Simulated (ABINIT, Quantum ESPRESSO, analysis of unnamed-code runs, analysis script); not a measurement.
Computed results, one entry a study.

**AlH3 (R-3c):V_H, transition levels from a 64-atom cell (Quantum ESPRESSO)**

The cell holds 63 atoms: 16 Al and 47 H. Cell: a = 9.315 Å, b = 9.315 Å, c = 9.315 Å, α = 55.6°, β = 55.6°, γ = 55.6°. It derives from AlH3 (space group R-3c). Nearest the centre at fractional (0.375, 0.549, 0.701): Al25 at 1.69 Å, Al57 at 1.70 Å, H30 at 2.35 Å, H13 at 2.36 Å, H28 at 2.40 Å, H23 at 2.41 Å, H31 at 2.43 Å, H42 at 2.43 Å.

- method: Quantum ESPRESSO plane-wave DFT, PBEsol, GBRV 1.5 PBEsol potentials; relaxation of all atoms of a defect supercell (and 4 further levels or steps)
- program: Quantum ESPRESSO 7.5 and analysis script
- settings of one run: k points one point (1/4, 1/4, 1/4), cutoff 544.228 eV, 52 bands, potential files H: h_pbesol_v1.4.uspp.F.UPF, Al: al_pbesol_v1.uspp.F.UPF, valence H: 1.0, Al: 3.0 e, potential kinds H: us, Al: us, pp set GBRV 1.5 PBEsol, ecut scale 0.9, cell from relaxed with Quantum ESPRESSO at this level in an earlier run
- cost: 6 runs, 15 min in all on 4 MPI ranks of Arm Neoverse V2, shared host (the runs of this entry)
- notes: The program’s warnings: negative rho and the system is metallic, specify occupations. Of the steps between neighbouring charges, (+1/0) (2.38 eV) lies outside the gap. Where such a step puts a carrier into a host band, it costs more at these k-points than at the band edge (no band-filling term is applied), and its value means little; where the carrier stays bound, the too small gap or a large relaxation puts the step outside. Keep in mind: periodic copies of the defect are only 8.7 Å apart; PBEsol makes the gap too small and tends to spread out bound carriers; force components of up to 0.13 eV/Å remain in a run at the final settings.
- gap of the host: 2.31 eV
- formation energy at charge plus 1, Fermi level at the valence top, the exchanged atoms from their elements: -1.02 eV

With Quantum ESPRESSO, V_H has no stable level inside the gap between charges −1 and +1, with (+1/−1) at 2.31 (just past the conduction bottom) eV from the valence top, in a gap of 2.31 eV (charges −1 to +1 were run). The largest correction, 0.148 eV at charge +1, is 0.206 eV from the point charge and -0.058 eV from the shift.

[Hosts, paths, dates, database ids (printed as entryN), source tags and the programs' standing remarks are cut or masked in the printed files.]
